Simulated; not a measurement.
# How well the gap of Zr3N4 (R-3m) can be computed, part 3 of 3

Aim: a best estimate of the quasiparticle gap of Zr3N4 (R-3m), with each correction and its cost laid out.

Density functionals, hybrids, G0W0, plane waves, PAW. Known limits of the many-body steps: not at the basis limit; no spin-orbit coupling.

So far. Step 9 (G0W0, 6×6×6 mesh, 684 empty bands, screening to 230 eV …): Against the run with 6×6×6 mesh, 317 empty bands, screening to 138 eV, PAW set soft_1 files, the gap moves by +0.09 eV. Step 10 (G0W0@LDA, 4×4×4 mesh, 317 empty bands, screening to 138 …): Against the run with 6×6×6 mesh, 317 empty bands, screening to 138 eV, PAW set soft_1 files, the gap moves by −0.03 eV.

In doubt: masses and optical values from hybrid runs of this build are listed as unsure (steps 11, 14), which bears on the screening that GW takes from such a start.

### Step 11. G0W0@HSE06, 6×6×6 mesh, 317 empty bands, screening to 138 eV, PAW set soft_1 files

The same correction from a different start measures what one shot leaves open.

This step: G0W0 on HSE06, plane waves, PAW; PAW set soft_1.

The input, input.yaml:

```yaml
crystal:
  lattice:
    - [1.7177219876, 0.9917272519, 8.4506936434]
    - [-1.7177219876, 0.9917272519, 8.4506936434]
    - [0.0, -1.9834545038, 8.4506936434]
  atoms:
    - { symbol: Zr, position: [0.22195289, 0.22195289, 0.22195289] }
    - { symbol: Zr, position: [0.77804711, 0.77804711, 0.77804711] }
    - { symbol: Zr, position: [0.0, 0.0, 0.0] }
    - { symbol: "N", position: [0.62178125, 0.62178125, 0.62178125] }
    - { symbol: "N", position: [0.86793999, 0.86793999, 0.86793999] }
    - { symbol: "N", position: [0.13206001, 0.13206001, 0.13206001] }
    - { symbol: "N", position: [0.37821875, 0.37821875, 0.37821875] }
kpoints:
  mp_grid: { grid: [6, 6, 6] }
hamiltonian:
  xc: hse06
  pseudopotentials: { kind: paw, paw: { folder: soft_1 } }
scf:
  occupations: { method: fixed }
gw:
  n_empty_bands: 317
  ecut_chi: 138
  qp_bands: [v2, c2]
  qp_kpoints: band_edges
  screening: { model: contour_deformation }
```

The run is started by

```console
dft run input.yaml --threads 4 --pin off --max-ram 138240MiB --backend cuda --events-out ev --progress --plain --runs-dir out --devices 1 --max-vram 26GiB
```

Numbers of over 12 decimals in the logs are rounded to 6 here.

The program printed:

```text
GPUs: using 1 of 1 available (devices: 1).
[...]
GPU FFT provider: cuFFT
GPU libraries: cuBLAS 13.8.2, cuFFT 12.4.0, cuSOLVER 12.3.4
Crystal: 7 atoms, lattice volume = 86.375 Å³
Basis set: ecut = 420 eV, 1709 PW (Γ)
Bands: 35, of which v1, the nominal top of the filled ones, is band 28 counted from 1 (27 counted from 0)
Symmetry: 12 space group operations
[...]
k-points: 32 of 216
[...]
1    29     16.0281   -10.2969    -4.5948   -15.0703  0.8053    16.2069    16.2065  root
     1    30     16.7586   -10.9175    -4.8631   -15.9998  0.7974    16.9782    16.9777  root
[...]
31    27     12.5603   -20.5826     2.5251   -18.2753  0.7773    12.7778    12.7782  root
    31    28     13.0623   -20.5536     2.4018   -18.4133  0.7778    13.3232    13.3239  root
    31    29     16.1313   -10.4061    -4.9491   -15.5566  0.8038    16.3332    16.3328  root
    31    30     16.1313   -10.4061    -4.9491   -15.5566  0.8038    16.3332    16.3328  root
[key lines of the parts left out:]
Free energy (F): -14104.978817 eV
Fermi energy:    13.810943 eV
```

Run time: 2.9 min. Hardware: 1 × NVIDIA H100 80GB HBM3 (shared by 3 runs) with 4 threads of AMD EPYC 7R13 (Zen 3), shared host; peak memory 3.1 GiB; 5.4 min of CPU time.

This step gave:

```yaml
bands_summed: 345
rpa_eps_infinity_on_this_mesh_eigenvalues: 6.856, 8.099, 8.099
plane_waves_in_the_screening_matrix: 329
g0w0_gap_on_the_mesh: 1.820 eV
k_of_the_valence_top: 0, 0, 0
k_of_the_conduction_bottom: 0, -0.5, -0.5
starting_gap_on_the_mesh: 1.924 eV
least_direct_g0w0_gap_on_the_computed_points: 1.988 eV
```

Against the run with 6×6×6 mesh, 317 empty bands, screening to 138 eV, PAW set soft_1 files on LDA, the gap moves by +0.18 eV, while the start moved by +0.89 eV.

### Step 12. G0W0@LDA, 6×6×6 mesh, 317 empty bands, screening to 138 eV, plasmon pole, PAW set soft_1 files

A plasmon pole stands in for the full frequency dependence of the screening; this run shows what that costs in accuracy.

This step: G0W0 on LDA, plane waves, PAW; PAW set soft_1.

input.yaml: that of step 11 with these lines changed.

```diff
@@ -16,4 +16,4 @@
 hamiltonian:
-  xc: hse06
-  pseudopotentials: { kind: paw, paw: { folder: soft_1 } }
+  xc: lda
+  pseudopotentials: { kind: paw, paw: { folder: soft_1 }, xc_functional: pbe }
 scf:
@@ -25,2 +25,2 @@
   qp_kpoints: band_edges
-  screening: { model: contour_deformation }
+  screening: { model: godby_needs }
```

The program printed:

```text
GPUs: using 1 of 1 available (devices: 1).
[...]
GPU FFT provider: cuFFT
GPU libraries: cuBLAS 13.8.2, cuFFT 12.4.0, cuSOLVER 12.3.4
Crystal: 7 atoms, lattice volume = 86.375 Å³
Basis set: ecut = 420 eV, 1709 PW (Γ)
Bands: 35, of which v1, the nominal top of the filled ones, is band 28 counted from 1 (27 counted from 0)
Symmetry: 12 space group operations
[...]
k-points: 32 of 216
[...]
1    30     15.8878   -11.4737    -4.9821   -17.2994  0.8040    16.7347    16.7314  root
[...]
31    27     12.8837   -20.4588     2.6183   -17.8749  0.7773    12.9180    12.9181  root
    31    28     13.2460   -20.3373     2.4171   -18.0095  0.7794    13.3354    13.3354  root
    31    29     15.3027   -10.7932    -5.1912   -16.8051  0.8111    16.1264    16.1232  root
    31    30     15.3027   -10.7932    -5.1912   -16.8051  0.8111    16.1264    16.1232  root
[key lines of the parts left out:]
SCF converged after 9 iterations
Free energy (F): -13739.629998 eV
Fermi energy:    13.959209 eV
```

Run time: 3.9 min. Hardware: 1 × NVIDIA H100 80GB HBM3 (shared by 3 runs) with 4 threads; peak memory 3.7 GiB.

Numbers from this step:

```yaml
bands_summed: 345
plasmon_pole_fit_frequency: 29.90 eV
rpa_eps_infinity_on_this_mesh_eigenvalues: 9.506, 11.79, 11.79
plane_waves_in_the_screening_matrix: 329
g0w0_gap_on_the_mesh: 1.568 eV
k_of_the_valence_top: 0, 0, 0
k_of_the_conduction_bottom: 0, -0.5, -0.5
starting_gap_on_the_mesh: 1.038 eV
least_direct_g0w0_gap_on_the_computed_points: 1.734 eV
```

Against the run with 6×6×6 mesh, 317 empty bands, screening to 138 eV, PAW set soft_1 files, the gap moves by −0.07 eV.

### Step 13. G0W0@LDA, 6×6×6 mesh, 317 empty bands, screening to 138 eV, hard PAW files

Other atomic data (hard PAW) test the pseudisation: the cutoff goes from 420 to 870 eV, with the same valence electrons.

This step: G0W0 on LDA, plane waves, PAW.

input.yaml: that of step 12 with these lines changed.

```diff
@@ -17,3 +17,3 @@
   xc: lda
-  pseudopotentials: { kind: paw, paw: { folder: soft_1 }, xc_functional: pbe }
+  pseudopotentials: { kind: paw, source: dft }
 scf:
@@ -25,2 +25,2 @@
   qp_kpoints: band_edges
-  screening: { model: godby_needs }
+  screening: { model: contour_deformation }
```

The program printed:

```text
GPUs: using 1 of 1 available (devices: 1).
[...]
GPU FFT provider: cuFFT
GPU libraries: cuBLAS 13.8.2, cuFFT 12.4.0, cuSOLVER 12.3.4
Crystal: 7 atoms, lattice volume = 86.375 Å³
Basis set: ecut = 870 eV, 5033 PW (Γ)
Bands: 35, of which v1, the nominal top of the filled ones, is band 28 counted from 1 (27 counted from 0)
Symmetry: 12 space group operations
[...]
k-points: 32 of 216
[...]
1    30     15.8195   -11.4827    -5.0480   -17.3097  0.7657    16.6103    16.5984  root
[...]
31    27     12.8131   -20.4587     2.5335   -17.8748  0.7436    12.7626    12.7627  root
    31    28     13.1793   -20.3336     2.3445   -18.0080  0.7441    13.1981    13.1981  root
    31    29     15.2346   -10.8063    -5.2202   -16.8205  0.7743    16.0403    16.0287  root
    31    30     15.2346   -10.8063    -5.2202   -16.8205  0.7743    16.0403    16.0287  root
[key lines of the parts left out:]
SCF converged after 9 iterations
Free energy (F): -13741.426953 eV
Fermi energy:    13.891854 eV
```

Elapsed: 4.1 min, on 1 × NVIDIA H100 80GB HBM3 (shared by 3 runs) with 4 threads; peak memory 2.9 GiB; 8.2 min of CPU time.

Numbers from this step:

```yaml
bands_summed: 345
rpa_eps_infinity_on_this_mesh_eigenvalues: 9.506, 11.79, 11.79
plane_waves_in_the_screening_matrix: 329
g0w0_gap_on_the_mesh: 1.637 eV
k_of_the_valence_top: 0, 0, 0
k_of_the_conduction_bottom: 0, -0.5, -0.5
starting_gap_on_the_mesh: 1.036 eV
least_direct_g0w0_gap_on_the_computed_points: 1.819 eV
```

Against the run with 6×6×6 mesh, 317 empty bands, screening to 138 eV, PAW set soft_1 files, the gap moves by +0.002 eV.

### Step 14. G0W0@PBE0, 6×6×6 mesh, 317 empty bands, screening to 138 eV, PAW set soft_1 files

This step: G0W0 on PBE0, plane waves, PAW; PAW set soft_1.

input.yaml: that of step 13 with these lines changed.

```diff
@@ -16,4 +16,4 @@
 hamiltonian:
-  xc: lda
-  pseudopotentials: { kind: paw, source: dft }
+  xc: pbe0
+  pseudopotentials: { kind: paw, paw: { folder: soft_1 } }
 scf:
```

The program printed:

```text
GPUs: using 1 of 1 available (devices: 1).
[...]
GPU FFT provider: cuFFT
GPU libraries: cuBLAS 13.8.2, cuFFT 12.4.0, cuSOLVER 12.3.4
Crystal: 7 atoms, lattice volume = 86.375 Å³
Basis set: ecut = 420 eV, 1709 PW (Γ)
Bands: 35, of which v1, the nominal top of the filled ones, is band 28 counted from 1 (27 counted from 0)
Symmetry: 12 space group operations
[...]
k-points: 32 of 216
[...]
1    29     16.3811   -10.2606    -4.5006   -14.6811  0.8170    16.3011    16.3010  root
     1    30     17.1260   -10.8761    -4.7623   -15.5964  0.8098    17.0841    17.0841  root
[...]
31    27     12.2198   -20.5975     2.4417   -18.6310  0.7900    12.6933    12.6950  root
    31    28     12.7108   -20.5890     2.3325   -18.7959  0.7908    13.2481    13.2503  root
    31    29     16.4866   -10.3847    -4.8400   -15.1729  0.8157    16.4348    16.4347  root
    31    30     16.4866   -10.3847    -4.8400   -15.1729  0.8157    16.4348    16.4347  root
[key lines of the parts left out:]
Free energy (F): -14104.376320 eV
Fermi energy:    13.474104 eV
```

It took 2.3 min on 1 × NVIDIA H100 80GB HBM3 (shared by 3 runs) with 4 threads; peak memory 3 GiB; 4.4 min of CPU time.

Numbers from this step:

| Quantity | Value |
| --- | --- |
| bands summed | 345 |
| RPA ε∞ on this mesh (eigenvalues) | 6.208, 7.275, 7.275 |
| plane waves in the screening matrix | 329 |
| G0W0 gap on the mesh | 1.977 eV |
| k of the valence top | 0, 0, 0 |
| k of the conduction bottom | 0, -0.5, -0.5 |
| starting gap on the mesh | 2.616 eV |
| least direct G0W0 gap on the computed points | 2.155 eV |

Against the run with 6×6×6 mesh, 317 empty bands, screening to 138 eV, PAW set soft_1 files on HSE06, the gap moves by +0.16 eV, while the start moved by +0.69 eV.

### Step 15. The ladder

Times are wall times on 1 × NVIDIA H100 80GB HBM3 (shared by 3 runs) with 4 threads of AMD EPYC 7R13 (Zen 3), shared host, good to a factor of about two. G0W0 rows are gaps on the mesh, lowered by the amount that the mesh misses the start's edges, a rough step that assumes the same correction there.

```
                                   level  gap (eV)  least direct gap (eV)     time
                                     LDA      1.04                   1.10    9.7 s
                                 LDA+SOC      1.04                   1.09     16 s
                                   HSE06      1.92                   2.08     32 s
                                    PBE0      2.62                   2.76     33 s
              G0W0@LDA (112 empty bands)      1.47                      -     40 s
              G0W0@LDA (317 empty bands)      1.64                      -  1.7 min
              G0W0@LDA (684 empty bands)      1.73                      -  5.4 min
       G0W0@LDA (317 empty bands, 4×4×4)      1.61                      -     25 s
            G0W0@HSE06 (317 empty bands)      1.82                      -  2.9 min
G0W0@LDA (317 empty bands, plasmon pole)      1.57                      -  3.9 min
    G0W0@LDA (317 empty bands, hard PAW)      1.64                      -  4.1 min
             G0W0@PBE0 (317 empty bands)      1.98                      -  2.3 min
```

### Step 16. Adding up the best estimate

```
                                                                   term      eV  running total (eV)
                                             G0W0 on the mesh, top rung   1.725               1.725
to the limit, by a line in one over the bands through the two top rungs  +0.085               1.810
                                            spin-orbit change, from LDA  +0.001               1.810
```

Changes that are not added in, each against a run with equal bands and cutoff:

```
                                                 change      eV
the coarser 4×4×4 mesh (change of the correction alone)   −0.02
                                            start HSE06   +0.18
                plasmon pole in place of full frequency   −0.07
                                         hard PAW files  +0.002
                                             start PBE0   +0.34
```

### Step 17. Summary of results

- LDA gap: 1.04 eV, indirect
- HSE06: 1.92 eV
- PBE0: 2.62 eV
- G0W0, top rung on the mesh: 1.73 eV
- best estimate, G0W0@LDA with spin-orbit change: 1.81 eV
- GW settings of the top rung: 6×6×6 mesh, 684 empty bands, screening to 230 eV, PAW set soft_1 files
- known limits: one-shot GW, static lattice

The best estimate for G0W0@LDA is 1.81 eV, indirect by LDA+SOC, against 1.04 eV at the start (both with spin-orbit coupling). The pair of rungs below gives a limit −0.06 eV away. Of the changes left open the largest, +0.34 eV, comes from starting at PBE0. Among the functionals HSE06 comes nearest: +0.11 eV from the estimate. The RPA ε∞ on the GW mesh averages 11.0 against 11.1 from perturbation theory, which takes a denser mesh of its own and holds the xc response as well. All runs took 24 min, 89 % of it in G0W0.

[Paths, hosts, dates, memory and timing lines, banners, echoed tables and standing remarks are left out of the program output.]

[Logs are printed without paths, hosts, clocks, repeated set-up lines and the standing remarks that a program may print on its own settings, such as how far it seeks lower states.]

[Runs of the session that timed out or met a known fault of the program may be left out.]

[Cells called generated may have been cut or substituted from an entry of the Crystallography Open Database or the Materials Project.]

[Hosts, paths, dates, database ids (printed as entryN), source tags and the programs' standing remarks are cut or masked in the printed files.]
